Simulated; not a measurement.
**AsSe (model structure) sheet: optical absorption**

A sheet has no bulk dielectric constant, so the results for AsSe (model structure) are given per area. The cell was made here by substitution or stacking, whether or not such a phase is known.

Calculated with an electronic-structure code; DFT, PBE, plane-wave PAW, default files, scalar-relativistic, independent-particle optical response without local fields.

Report form: the programs' logs are mostly left out.

## 1. The starting structure

The cell holds 4 atoms: 2 Se and 2 As. Its edges and angles: a = 3.841 Å, b = 3.841 Å, c = 29.924 Å, α = 90.0°, β = 90.0°, γ = 87.2°. All Bi replaced by As in a single layer of BiSe. Vacuum lies along c. The height across the vacuum is the one that the program set for its solve, not the one typed.

As a file:

```cif
data_structure
_symmetry_space_group_name_H-M 'P 1'
_symmetry_Int_Tables_number 1
_cell_length_a 3.8409
_cell_length_b 3.8409
_cell_length_c 29.9240
_cell_angle_alpha 90.000
_cell_angle_beta 90.000
_cell_angle_gamma 87.158
_cell_volume 440.92
loop_
_atom_site_label
_atom_site_type_symbol
_atom_site_fract_x
_atom_site_fract_y
_atom_site_fract_z
_atom_site_occupancy
Se1 Se 0.96916 0.96916 0.29051 1
Se2 Se 0.47540 0.47540 0.35755 1
As3 As 0.00000 0.00000 0.37519 1
As4 As 0.44456 0.44456 0.27286 1
```

## 2. Relaxation

The structure was built or cut out here, so it is relaxed before any spectrum is computed.

This step: DFT, PBE, plane-wave PAW, default files, scalar-relativistic, relaxation.

Contents of input.yaml:

```yaml
crystal:
  lattice:
    - [3.84094718, 0.0, 0.0]
    - [0.19045694, 3.83622227, 0.0]
    - [0.0, 0.0, 19.3923721]
  atoms:
    - { symbol: Se, position: [0.96915538, 0.96915538, 0.44827331] }
    - { symbol: Se, position: [0.47540253, 0.47540253, 0.55172669] }
    - { symbol: As, position: [0.0, 0.0, 0.57894845] }
    - { symbol: As, position: [0.44455791, 0.44455791, 0.42105155] }
  periodic: [true, true, false]
kpoints:
  mp_grid: { grid: [7, 7, 1] }
scf:
  occupations: { method: fermi_dirac, width: 0.05 }
hamiltonian:
  xc: pbe
  pseudopotentials: { kind: paw }
output:
  forces: true
  stress: true
relax:
  f_tol: 0.02
  max_steps: 50
  cell: {}
```

Command:

```console
$ dft run input.yaml --threads 4 --pin off --max-ram 8192MiB --backend cpu --events-out ev --progress --plain --runs-dir out
```

Elapsed: 77 s, on 4 threads of Arm Neoverse V2, shared host; peak memory 0.99 GiB.

With the open boundary the program solves in a cell lengthened to 29.9 Å along the normal; volumes below are of that cell.

The steps of the relaxation (22 of 25):

```csv
step,energy less that of the first step (eV),largest force component (eV/Å),volume (Å³)
1,0.0000,1.2498,440.92
2,-0.3118,0.1976,451.51
3,-0.3670,0.1290,472.91
4,-0.3930,0.0454,464.04
6,-0.3974,0.0063,462.31
7,-0.3978,0.0092,463.66
8,-0.3989,0.0419,467.31
9,-0.4075,0.1803,472.65
10,-0.5072,0.1899,504.01
11,-0.1312,2.2940,542.61
12,-0.5122,0.3254,516.35
14,-0.5591,0.0365,519.23
15,-0.5629,0.0288,517.17
16,-0.5072,0.3527,508.08
17,-0.5661,0.0545,519.14
18,-0.5663,0.0561,518.70
19,-0.5705,0.0128,517.02
20,-0.5709,0.0045,516.42
22*,-0.5742,0.0093,516.11
23,-0.5741,0.0192,516.86
24,-0.5743,0.0024,516.61
25*,-0.5743,0.0024,516.61
```

Relaxation steps marked * repeat the geometry before them on a plane-wave basis chosen anew for their cell, so energy and pressure can jump there. Other such steps can lie between the rows shown. Relaxation steps 11, 16, 23 were tried and not accepted.

The run keeps the 4 symmetry operations that it works with, so distortions that break them were not tested.

```csv
cell as run,before,after,change
a (Å),3.841,4.155,+8.2 %
b (Å),3.841,4.155,+8.2 %
γ (°),87.16,89.48,+2.7 %
```

The atoms that moved most (Å, along periodic axes as changes of fractional coordinates times the final cell, across vacuum about the mean position):

```csv
atom,dx,dy,dz,length
As3,-0.230,-0.219,-0.520,0.609
As4,0.230,0.219,0.520,0.609
Se1,0.265,0.252,-0.304,0.476
Se2,-0.265,-0.252,0.304,0.476
```

The relaxation ends with a largest force component of 0.0024 eV/Å.

## 3. Ground state and bands

The self-consistent density comes first; it also tells whether there is a gap, which decides the occupations and the need for a Drude term.

This step: DFT, PBE, plane-wave PAW, default files, scalar-relativistic, ground state.

The cell differs from the one that the last finished run ended in (c 29.924 → 17.610 Å).

Contents of input.yaml:

```yaml
crystal:
  lattice:
    - [4.1542321421, -0.0841777735, 0.0]
    - [0.1219172432, 4.1532958929, 0.0]
    - [0.0, 0.0, 17.61]
  atoms:
    - { symbol: Se, position: [1.0310687823, 1.0310687823, 0.425757207] }
    - { symbol: Se, position: [0.4134891277, 0.4134891277, 0.574242793] }
    - { symbol: As, position: [-0.0537405327, -0.0537405327, 0.5574127664] }
    - { symbol: As, position: [0.4982984427, 0.4982984427, 0.4425872336] }
kpoints:
  mp_grid: { grid: [7, 7, 1] }
  band_path:
    path:
      - [0.0, 0.0, 0.0]
      - [0.49549819, -0.49549819, 0.0]
      - [0.50450181, 0.49549819, 0.0]
      - [0.5, 0.5, 0.0]
      - [0.0, 0.0, 0.0]
    npoints: 15
scf:
  occupations: { method: fermi_dirac, width: 0.05 }
  n_extra_bands: 8
hamiltonian:
  xc: pbe
  pseudopotentials: { kind: paw }
output:
  forces: true
  stress: true
  populations: true
  write_bands: true
```

Wall time 5.3 s (4 threads); peak memory 0.81 GiB; 20 s of CPU time.

This step gave:

- free energy: -20649.8289 eV
- Fermi energy: 0.5139 eV
- electrons: 62
- symmetry operations: 4
- gap on the path: 0 eV

There are states at the Fermi level within the smearing, so the occupations stay smeared and the carriers get a Drude term.

Electronic bands along the path, in eV, zero at the Fermi level; # counts the bands kept:

```csv
point,#5,#6,#7,#8,#9,#10,#11,#12
Γ,-4.73,-3.26,-2.92,-2.19,0.53,1.28,1.64,2.19
0.47 of the way,-4.13,-3.02,-2.81,-2.11,-0.52,0.03,0.97,2.06
X,-4.58,-4.33,-3.92,-3.38,1.71,2.13,2.70,2.90
0.47 of the way,-3.63,-3.04,-2.35,-1.98,-1.58,-0.82,0.12,0.76
A1,-4.58,-4.33,-3.92,-3.38,1.71,2.13,2.70,2.90
0.53 of the way,-4.57,-4.33,-3.92,-3.38,1.71,2.13,2.70,2.90
Y,-4.57,-4.33,-3.92,-3.38,1.71,2.13,2.70,2.90
0.47 of the way,-3.93,-3.76,-3.35,-1.87,-1.30,1.04,1.28,1.96
Γ,-4.73,-3.26,-2.92,-2.19,0.53,1.28,1.64,2.19
```

## 4. Spectrum

The spectrum is a sum over vertical transitions between filled and empty bands at the fixed density, so many empty bands are needed.

This step: DFT, PBE, plane-wave PAW, default files, scalar-relativistic, independent-particle optical response without local fields.

input.yaml, the sections that differ from step 3:

```yaml
kpoints:
  mp_grid: { grid: [9, 9, 1] }
scf:
  occupations: { method: fermi_dirac, width: 0.1 }
output:
  optics:
    e_range: [0, 20]
    de: 0.05
    sigma: 0.05
    drude_damping: 0.1
    nscf_kmesh: { grid: [16, 16, 1] }
    bands: { spectra_wanted_up_to: 20 }
# crystal, hamiltonian: as in step 3
```

Wall time 2.9 min (4 threads); peak memory 3 GiB; 9.8 min of CPU time.

Numbers from this step:

- strongest absorbance peak: 2.108 eV
- peak absorbance: 17.20 %
- bands summed: 153
- spectra valid up to: 29.96 eV
- program's estimate of the k-sum error in Im epsilon: 0.61 %
- electrons in the f-sum: 24.44

The absorbance of the free sheet has structure finer than the step of the table below, so its rows give means over 0.5 eV, whole bins alone (the curve runs from 0.3 to 20 eV). Peaks (eV: height): E ∥ x 0.70: 13.1, 2.10: 17.1, 2.50: 14.9, 5.00: 5.12, 8.50: 10.5, 8.95: 13.9; E ∥ y 0.70: 13.7, 2.10: 16.0, 2.50: 14.2, 5.00: 4.83, 8.50: 10.2, 8.95: 14.5.

Absorbance of the free sheet against photon energy; means over each step:

```csv
photon energy (eV),E ∥ x (%),E ∥ y (%)
1.0,7.35,7.57
1.5,3.28,3.24
2.0,8.45,7.97
2.5,11.2,10.6
3.0,6.13,5.85
3.5,3.84,3.70
4.0,3.24,3.15
4.5,3.59,3.44
5.0,3.83,3.67
5.5,3.09,3.11
6.0,2.98,2.95
6.5,2.85,2.87
7.0,2.88,2.89
7.5,4.18,4.13
8.0,8.37,8.33
8.5,9.02,8.85
9.0,10.4,10.6
9.5,7.81,7.85
10.0,7.11,7.13
10.5,6.84,6.83
11.0,5.40,5.43
11.5,5.13,5.12
12.0,4.79,4.80
12.5,4.57,4.60
13.0,4.29,4.31
13.5,3.55,3.59
14.0,3.61,3.61
14.5,3.01,3.01
15.0,3.18,3.19
15.5,3.22,3.22
16.0,3.08,3.08
16.5,2.58,2.61
17.0,2.68,2.69
17.5,2.06,2.05
18.0,1.94,1.95
18.5,1.74,1.77
19.0,1.81,1.84
19.5,1.52,1.52
```

The Im polarisability per area has structure finer than the step of the table below, so its rows give means over 0.5 eV, whole bins alone (the curve runs from 0.3 to 20 eV). Peaks (eV: height): E ∥ x 2.10: 15.6; E ∥ y 2.10: 14.4.

The Im polarisability per area by photon energy; means over each step:

```csv
photon energy (eV),E ∥ x (Å),E ∥ y (Å)
1.0,13.8,14.3
1.5,3.66,3.63
2.0,7.34,6.85
2.5,8.11,7.63
3.0,3.48,3.31
3.5,1.81,1.74
4.0,1.32,1.28
4.5,1.30,1.25
5.0,1.26,1.20
5.5,0.912,0.918
6.0,0.805,0.795
6.5,0.710,0.713
7.0,0.669,0.670
7.5,0.912,0.902
8.0,1.80,1.79
8.5,1.84,1.80
9.0,2.03,2.09
9.5,1.41,1.42
10.0,1.21,1.21
10.5,1.10,1.10
11.0,0.816,0.822
11.5,0.741,0.739
12.0,0.661,0.661
12.5,0.602,0.607
13.0,0.543,0.545
13.5,0.430,0.434
14.0,0.421,0.421
14.5,0.337,0.337
15.0,0.345,0.345
15.5,0.337,0.338
16.0,0.313,0.313
16.5,0.253,0.255
17.0,0.255,0.256
17.5,0.189,0.188
18.0,0.172,0.174
18.5,0.151,0.153
19.0,0.152,0.155
19.5,0.124,0.124
```

The Re polarisability per area by photon energy:

```csv
photon energy (eV),E ∥ x (Å),E ∥ y (Å)
0.5,-122,-125
1.0,-37.9,-39.4
1.5,-14.3,-15.1
2.0,2.79,1.54
2.5,-7.35,-7.44
3.0,-6.97,-6.84
3.5,-4.54,-4.49
4.0,-3.11,-3.09
4.5,-2.31,-2.29
5.0,-1.78,-1.74
5.5,-1.33,-1.28
6.0,-0.898,-0.881
6.5,-0.723,-0.700
7.0,-0.344,-0.355
7.5,0.147,0.124
8.0,0.247,0.266
8.5,-0.631,-0.587
9.0,-1.02,-1.02
9.5,-1.29,-1.30
10.0,-0.955,-0.952
10.5,-1.22,-1.21
11.0,-1.03,-1.03
11.5,-0.972,-0.972
12.0,-0.931,-0.926
12.5,-0.803,-0.799
13.0,-0.822,-0.822
13.5,-0.793,-0.792
14.0,-0.738,-0.740
14.5,-0.656,-0.656
15.0,-0.629,-0.629
15.5,-0.616,-0.615
16.0,-0.606,-0.604
16.5,-0.581,-0.579
17.0,-0.579,-0.586
17.5,-0.531,-0.530
18.0,-0.508,-0.505
18.5,-0.478,-0.477
19.0,-0.464,-0.467
19.5,-0.457,-0.458
20.0,-0.415,-0.416
```

## 5. Results

| Property | Result |
| --- | --- |
| gap on the path | 0 eV |
| strongest absorbance peak | 2.11 eV |
| peak absorbance | 17.2 % |

What this shows: At this level (PBE, independent particles) the AsSe sheet is metallic or nearly so and absorbs 13.9 % of green light at normal incidence (E ∥ x). In the base run the highest peak of the absorbance, the carriers’ rise at the lowest energies apart, is 17.2 % of normally incident light, at 2.11 eV (E ∥ x, up to 20 eV). The carriers' damping of 0.1 eV is typed, not computed; it shapes the response at the lowest energies. In the base run the cell is 17.6 Å high, and the in-plane polarisability is (ε − 1) times that height over 4π; a run in another cell uses its own height. The Fermi-Dirac width of 0.1 eV acts as an electron temperature of 1200 K in the carriers' term.

[Logs are printed without paths, hosts, clocks, repeated set-up lines and the standing remarks that a program may print on its own settings, such as how far it seeks lower states.]

[Hosts, paths, dates, database ids (printed as entryN), source tags and the programs' standing remarks are cut or masked in the printed files.]
